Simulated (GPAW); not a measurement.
# S K ELNES/XANES of Ag3SI (R32) from DFT, part 2 of 2

Aim: the near-edge shape at the S K edge of Ag3SI (R32), and what the core hole does to it.

GPAW 26.7.0; X-ray absorption from dipole matrix elements to empty bands, plane-wave PAW LDA.

So far. Step 5 (Spectrum with XCH, S atom 5): Main maxima below 24 eV (height): 1.7 eV (2.25), 2.6 eV (2.23), 6.9 eV (1.03), 11.4 eV (1.11) and 19.1 eV (0.87).  Step 5 (Spectrum with XCH, S atom 5): The total-energy difference is 2474.54 eV. One term is added: -16.82 eV, since the hole is spin-paired here and a spin-polarised one costs that much less in the free atom (computed apart). The photon energy is then 2457.72 eV.

### Step 7. Spectrum with XCH, S atom 5

A smaller cell brings the holes closer; here they are 5.0 Å apart.

Changed against the first core-hole run: supercell atoms from 10 to 5; the field's mesh follows (3×3×3 to 4×4×4).

xas.py reads:

```python
import numpy as np
from ase import Atoms
from ase.parallel import parprint, paropen
from gpaw import GPAW, PW, FermiDirac, Mixer, MixerDif, setup_paths
from gpaw.test import gen
setup_paths.insert(0, '.')
gen('S', name='fch1s', xcname='LDA', corehole=(1, 0, 1), write_xml=True)
from gpaw.mpi import world
world.barrier()

atoms = Atoms('IAg3S',
    cell=[[3.56580802, 2.05872022, 2.83497592],
     [-3.56580802, 2.05872022, 2.83497592],
     [0, -4.11744044, 2.83497592]],
    scaled_positions=[[0.5, 0.5, 0.5],
     [0.5, 0.921966, 0.078034],
     [0.921966, 0.078034, 0.5],
     [0.078034, 0.5, 0.921966],
     [0, 0, 0]],
    pbc=True)
atoms.calc = calc = GPAW(legacy_gpaw=True, mode=PW(430, force_complex_dtype=True), xc='LDA', setups={4: 'fch1s'},
    kpts={'size': (4, 4, 4), 'gamma': True}, occupations=FermiDirac(0.1),
    charge=-1, mixer=Mixer(0.1, 5, 50), maxiter=150,
    convergence={'density': 0.0001, 'eigenstates': 1e-6}, txt='scf.txt')
energy = atoms.get_potential_energy() + calc.get_reference_energy()
ef = calc.get_fermi_level()
out = dict(energy=energy, fermi=ef, forces=atoms.get_forces().tolist())
parprint(f'all-electron energy {energy:.4f} eV, Fermi level {ef:.4f} eV')
ev = np.array([[calc.get_eigenvalues(k, s) for k in range(len(calc.get_ibz_k_points()))] for s in range(calc.get_number_of_spins())])
out['homo'], out['lumo'], out['counts'] = ev[ev < ef].max(), ev[ev > ef].min(), sorted(set((ev < ef).sum((0, 2)).tolist()))
out['filled'] = (ev[:, 0] < ef).sum(1).tolist()

from ase.units import Ha
from gpaw.xas import dipole_matrix_elements
nb = int(calc.get_number_of_electrons() / 2) + 77
top, nb = nb, nb + 8 + nb // 12
nscf = calc.fixed_density(kpts={'size': (5, 5, 5), 'gamma': True}, nbands=nb,
    convergence={'bands': top, 'eigenstates': 5e-3}, maxiter=60, txt='nscf.txt')
cell = atoms.cell.array
ops = [cell.T @ U.T @ np.linalg.inv(cell.T) for U in nscf.wfs.kd.symmetry.op_scc]
E = np.arange(-6, 34, 0.1)
fwhm = np.interp(E, [4, 25], [0.9, 3.5])
Y, X, zero, highest = 0, 0, 1e9, 1e9
for spin in range(nscf.get_number_of_spins()):
    wfs = nscf.wfs
    mine = wfs.bd.get_slice()  # this rank's bands
    A = dipole_matrix_elements(wfs.setups[4])
    eps = np.zeros((wfs.kd.nibzkpts, nb))
    d = np.zeros((3, A.shape[1], wfs.kd.nibzkpts, nb), complex)
    for kpt in wfs.kpt_u:
        if kpt.s == spin and 4 in kpt.P_ani:
            eps[kpt.k, mine] = kpt.eps_n * Ha
            d[:, :, kpt.k, mine] = (kpt.weight * wfs.nspins / 2) ** 0.5 * np.inner(A, kpt.P_ani[4])
    world.sum(eps)
    world.sum(d)
    T = np.einsum('amkn,bmkn->abkn', d, d.conj()).real
    T = sum(np.einsum('ai,ijkn,bj->abkn', R, T, R) for R in ops) / len(ops)
    empty = eps > ef
    zero, highest = min(zero, eps[empty].min()), min(highest, eps[:, top - 1].min())
    lines = [(eps, T, empty)] if spin == 0 else lines + [(eps, T, empty)]
for eps, T, empty in lines:
    f = np.einsum('aakn->akn', T).reshape(3, -1)
    x = eps.ravel() - zero
    w = np.interp(x, E, fwhm) / 2.35482
    g = np.exp(-0.5 * ((E[:, None] - x) / w) ** 2) / (w * (2 * np.pi) ** 0.5)
    Y = Y + (f * empty.ravel()) @ g.T
    X = X + (f * ~empty.ravel()) @ g.T
out.update(E=E.round(2).tolist(), xas=Y.tolist(), xes=X.tolist(), zero=zero, valid=highest - zero, nk=len(eps), nb=nb)
for i in range(0, len(E), 10):
    parprint(f'{E[i]:7.2f}', *(f'{v:10.3e}' for v in Y[:, i]))
import json
with paropen('out.json', 'w') as f:
    json.dump(out, f)
```

Command:

```
OMP_NUM_THREADS=1 mpirun -n 4 gpaw python xas.py
```

Run time: 16 s. Hardware: 4 MPI ranks of AMD EPYC 9R14 (Zen 4), shared host; peak memory 0.26 GiB; 61 s of CPU time.

| E (eV) | first run | this run |
| --- | --- | --- |
| -2.0 | 0.00 | 0.00 |
| -1.0 | 0.00 | 0.01 |
| 0.0 | 0.29 | 0.74 |
| 1.0 | 1.75 | 2.23 |
| 2.0 | 2.16 | 1.93 |
| 3.0 | 1.99 | 1.26 |
| 4.0 | 1.19 | 0.88 |
| 5.0 | 0.58 | 0.87 |
| 6.0 | 0.83 | 1.06 |
| 7.0 | 1.03 | 0.98 |
| 8.0 | 0.91 | 0.87 |
| 9.0 | 0.79 | 0.79 |
| 10.0 | 0.81 | 1.02 |
| 11.0 | 1.07 | 1.15 |
| 12.0 | 1.04 | 0.84 |
| 13.0 | 0.77 | 0.64 |
| 14.0 | 0.64 | 0.64 |
| 15.0 | 0.61 | 0.62 |
| 16.0 | 0.66 | 0.69 |
| 17.0 | 0.76 | 0.83 |
| 18.0 | 0.84 | 0.91 |
| 19.0 | 0.87 | 0.88 |
| 20.0 | 0.86 | 0.80 |
| 21.0 | 0.82 | 0.77 |
| 22.0 | 0.80 | 0.80 |
| 23.0 | 0.83 | 0.85 |
| 24.0 | 0.86 | 0.88 |
| 25.0 | 0.87 | 0.88 |
| 26.0 | 0.91 | 0.92 |
| 27.0 | 0.99 | 1.01 |
| 28.0 | 1.05 | 1.07 |
| 29.0 | 1.08 | 1.07 |
| 30.0 | 1.04 | 1.02 |
| 31.0 | 0.97 | 0.94 |
| 32.0 | 0.89 | 0.86 |

Against the first run the r.m.s. difference is 21 %. A shift of -0.4 eV leaves 12 %. The highest intensity below 16 eV goes from 1.7 eV (2.25) to 1.3 eV (2.39).

The photon energy of the zero moves by -0.07 eV.

### Step 8. Spectrum with XCH, S atom 5

A test of how far the result depends on this setting.

Changed against the first core-hole run: broadening from Gaussian full width 0.9 eV up to 4 eV, rising linearly to 3.5 eV at 25 eV to Gaussian full width 0.5 eV up to 4 eV, rising linearly to 1.5 eV at 25 eV.

Edit xas.py of step 7 so:

```diff
@@ -10,14 +10,19 @@
 
-atoms = Atoms('IAg3S',
-    cell=[[3.56580802, 2.05872022, 2.83497592],
-     [-3.56580802, 2.05872022, 2.83497592],
-     [0, -4.11744044, 2.83497592]],
-    scaled_positions=[[0.5, 0.5, 0.5],
-     [0.5, 0.921966, 0.078034],
-     [0.921966, 0.078034, 0.5],
-     [0.078034, 0.5, 0.921966],
-     [0, 0, 0]],
+atoms = Atoms('I2Ag6S2',
+    cell=[[0, -4.11744044, -5.66995185],
+     [3.56580802, -2.05872022, 5.66995185],
+     [-3.56580802, -2.05872022, 5.66995185]],
+    scaled_positions=[[0.75, 0.25, 0.25],
+     [0.25, 0.75, 0.75],
+     [0.328034, 0.828034, 0.25],
+     [0.828034, 0.328034, 0.75],
+     [0.75, 0.671966, 0.828034],
+     [0.25, 0.171966, 0.328034],
+     [0.171966, 0.25, 0.671966],
+     [0.671966, 0.75, 0.171966],
+     [0, 0, 0],
+     [0.5, 0.5, 0.5]],
     pbc=True)
-atoms.calc = calc = GPAW(legacy_gpaw=True, mode=PW(430, force_complex_dtype=True), xc='LDA', setups={4: 'fch1s'},
-    kpts={'size': (4, 4, 4), 'gamma': True}, occupations=FermiDirac(0.1),
+atoms.calc = calc = GPAW(legacy_gpaw=True, mode=PW(430, force_complex_dtype=True), xc='LDA', setups={8: 'fch1s'},
+    kpts={'size': (3, 3, 3), 'gamma': True}, occupations=FermiDirac(0.1),
     charge=-1, mixer=Mixer(0.1, 5, 50), maxiter=150,
@@ -34,5 +39,5 @@
 from gpaw.xas import dipole_matrix_elements
-nb = int(calc.get_number_of_electrons() / 2) + 77
+nb = int(calc.get_number_of_electrons() / 2) + 151
 top, nb = nb, nb + 8 + nb // 12
-nscf = calc.fixed_density(kpts={'size': (5, 5, 5), 'gamma': True}, nbands=nb,
+nscf = calc.fixed_density(kpts={'size': (4, 4, 4), 'gamma': True}, nbands=nb,
     convergence={'bands': top, 'eigenstates': 5e-3}, maxiter=60, txt='nscf.txt')
@@ -41,3 +46,3 @@
 E = np.arange(-6, 34, 0.1)
-fwhm = np.interp(E, [4, 25], [0.9, 3.5])
+fwhm = np.interp(E, [4, 25], [0.5, 1.5])
 Y, X, zero, highest = 0, 0, 1e9, 1e9
@@ -46,3 +51,3 @@
     mine = wfs.bd.get_slice()  # this rank's bands
-    A = dipole_matrix_elements(wfs.setups[4])
+    A = dipole_matrix_elements(wfs.setups[8])
     eps = np.zeros((wfs.kd.nibzkpts, nb))
@@ -50,5 +55,5 @@
     for kpt in wfs.kpt_u:
-        if kpt.s == spin and 4 in kpt.P_ani:
+        if kpt.s == spin and 8 in kpt.P_ani:
             eps[kpt.k, mine] = kpt.eps_n * Ha
-            d[:, :, kpt.k, mine] = (kpt.weight * wfs.nspins / 2) ** 0.5 * np.inner(A, kpt.P_ani[4])
+            d[:, :, kpt.k, mine] = (kpt.weight * wfs.nspins / 2) ** 0.5 * np.inner(A, kpt.P_ani[8])
     world.sum(eps)
```

Wall time 64 s (4 MPI ranks); peak memory 0.43 GiB; 4.3 min of CPU time.

| E (eV) | first run | this run |
| --- | --- | --- |
| -2.0 | 0.00 | 0.00 |
| -1.0 | 0.00 | 0.00 |
| 0.0 | 0.29 | 0.19 |
| 1.0 | 1.75 | 1.74 |
| 2.0 | 2.16 | 2.15 |
| 3.0 | 1.99 | 1.94 |
| 4.0 | 1.19 | 1.25 |
| 5.0 | 0.58 | 0.59 |
| 6.0 | 0.83 | 0.86 |
| 7.0 | 1.03 | 1.18 |
| 8.0 | 0.91 | 0.98 |
| 9.0 | 0.79 | 0.81 |
| 10.0 | 0.81 | 0.68 |
| 11.0 | 1.07 | 1.13 |
| 12.0 | 1.04 | 1.14 |
| 13.0 | 0.77 | 0.69 |
| 14.0 | 0.64 | 0.63 |
| 15.0 | 0.61 | 0.56 |
| 16.0 | 0.66 | 0.63 |
| 17.0 | 0.76 | 0.75 |
| 18.0 | 0.84 | 0.91 |
| 19.0 | 0.87 | 0.85 |
| 20.0 | 0.86 | 0.93 |
| 21.0 | 0.82 | 0.79 |
| 22.0 | 0.80 | 0.67 |
| 23.0 | 0.83 | 0.89 |
| 24.0 | 0.86 | 0.93 |
| 25.0 | 0.87 | 0.83 |
| 26.0 | 0.91 | 0.87 |
| 27.0 | 0.99 | 0.97 |
| 28.0 | 1.05 | 1.17 |
| 29.0 | 1.08 | 1.10 |
| 30.0 | 1.04 | 1.07 |
| 31.0 | 0.97 | 1.02 |
| 32.0 | 0.89 | 0.85 |

The scaled spectrum changes by 12 % r.m.s. Another feature, at 2.7 eV (2.83), becomes the highest below 16 eV; the one at 1.7 eV (2.25) is now at 1.7 eV (2.54).

The photon energy of the zero moves by +0.00 eV.

### Step 9. With and without the hole

Both curves are counted from their own zero, so only the shift of weight within the empty states shows.

| E (eV) | no hole | XCH |
| --- | --- | --- |
| -2.0 | 0.00 | 0.00 |
| -1.0 | 0.00 | 0.00 |
| 0.0 | 0.14 | 0.29 |
| 1.0 | 0.77 | 1.75 |
| 2.0 | 1.71 | 2.16 |
| 3.0 | 1.92 | 1.99 |
| 4.0 | 2.22 | 1.19 |
| 5.0 | 1.04 | 0.58 |
| 6.0 | 0.75 | 0.83 |
| 7.0 | 1.08 | 1.03 |
| 8.0 | 1.04 | 0.91 |
| 9.0 | 0.85 | 0.79 |
| 10.0 | 0.80 | 0.81 |
| 11.0 | 1.00 | 1.07 |
| 12.0 | 1.14 | 1.04 |
| 13.0 | 0.94 | 0.77 |
| 14.0 | 0.73 | 0.64 |
| 15.0 | 0.67 | 0.61 |
| 16.0 | 0.63 | 0.66 |
| 17.0 | 0.65 | 0.76 |
| 18.0 | 0.73 | 0.84 |
| 19.0 | 0.79 | 0.87 |
| 20.0 | 0.80 | 0.86 |
| 21.0 | 0.76 | 0.82 |
| 22.0 | 0.73 | 0.80 |
| 23.0 | 0.74 | 0.83 |
| 24.0 | 0.75 | 0.86 |
| 25.0 | 0.76 | 0.87 |
| 26.0 | 0.77 | 0.91 |
| 27.0 | 0.82 | 0.99 |
| 28.0 | 0.90 | 1.05 |
| 29.0 | 0.97 | 1.08 |
| 30.0 | 0.99 | 1.04 |
| 31.0 | 0.97 | 0.97 |
| 32.0 | 0.92 | 0.89 |

With each curve scaled to its own mean, the area from −2 to 6 eV with the hole is 8.3 against 8.2, and the centre of weight from −1 to 20 eV moves by -0.2 eV (first and strongest maxima below 20 eV: 4.2 eV (2.27), 7.4 eV (1.18) and 11.9 eV (1.14) without the hole, 1.7 eV (2.25), 2.6 eV (2.23) and 11.4 eV (1.11) with it); the shape changes all the same, by 34 % r.m.s.

### Step 10. Outcome

| Quantity | Value |
| --- | --- |
| absorber and edge | S K, atom 5 of the ground-state input (counted from 1) |
| surroundings | 6 Ag at 2.56 Å (6-fold, site symmetry 32) |
| highest intensity below 16 eV | 1.7 eV above the zero, height 2.25 |
| photon energy of the zero, with the added terms | 2457.7 eV (raw 2474.5 eV; LDA puts this hole about 9 eV below PBE, itself good to a few eV) |

In words: The S K edge of atom 5, with 6 Ag at 2.56 Å (6-fold, site symmetry 32), has its highest intensity of the first 16 eV at 1.7 eV above the zero, near 2459 eV in photon energy (LDA puts this hole about 9 eV below PBE, itself good to a few eV), 2.2 times the mean level of the first 20 eV (Gaussian full width 0.9 eV up to 4 eV, rising linearly to 3.5 eV at 25 eV). With each curve scaled to its own mean, the area from −2 to 6 eV with the hole is 8.3 against 8.2, and the centre of weight from −1 to 20 eV moves by -0.2 eV (first and strongest maxima below 20 eV: 4.2 eV (2.27), 7.4 eV (1.18) and 11.9 eV (1.14) without the hole, 1.7 eV (2.25), 2.6 eV (2.23) and 11.4 eV (1.11) with it); the shape changes all the same, by 34 % r.m.s. Changing the supercell atoms from 10 to 5 alters the shape by 21 % r.m.s., a modest effect on the whole. Changing the broadening from Gaussian full width 0.9 eV up to 4 eV, rising linearly to 3.5 eV at 25 eV to Gaussian full width 0.5 eV up to 4 eV, rising linearly to 1.5 eV at 25 eV alters the shape by 12 % r.m.s., a modest effect on the whole. At the S K edge of atom 5 polarisation matters most near 1.4 eV, where the curves differ by 0.8 on this scale. 1 further run of this session is left out of this account as redundant. The unit cell's mesh shows no gap over 0.35 eV. That is right for a metallic compound; for a small-gap or correlated insulator it would be the fault of the functional or of the assumed magnetic order, and the hole would be screened too well. The mesh is coarse (0.27 Å⁻¹ between points), so small maxima may be mesh ripples. The structure is a computed Materials Project entry and may be a hypothetical form.

[Logs are printed without paths, hosts, clocks, repeated set-up lines and the standing remarks that a program may print on its own settings, such as how far it seeks lower states.]

[Hosts, paths, dates, database ids (printed as entryN), source tags and the programs' standing remarks are cut or masked in the printed files.]

[Lists of maxima count a maximum above −3 eV only where it reaches 4 % of the highest in the window and stands out from its surroundings by 2 % of it (1.5 % where it reaches 55 %); shoulders and weaker maxima are passed over, and of the rest the first, up to two pre-edge ones and the few strongest are named.]
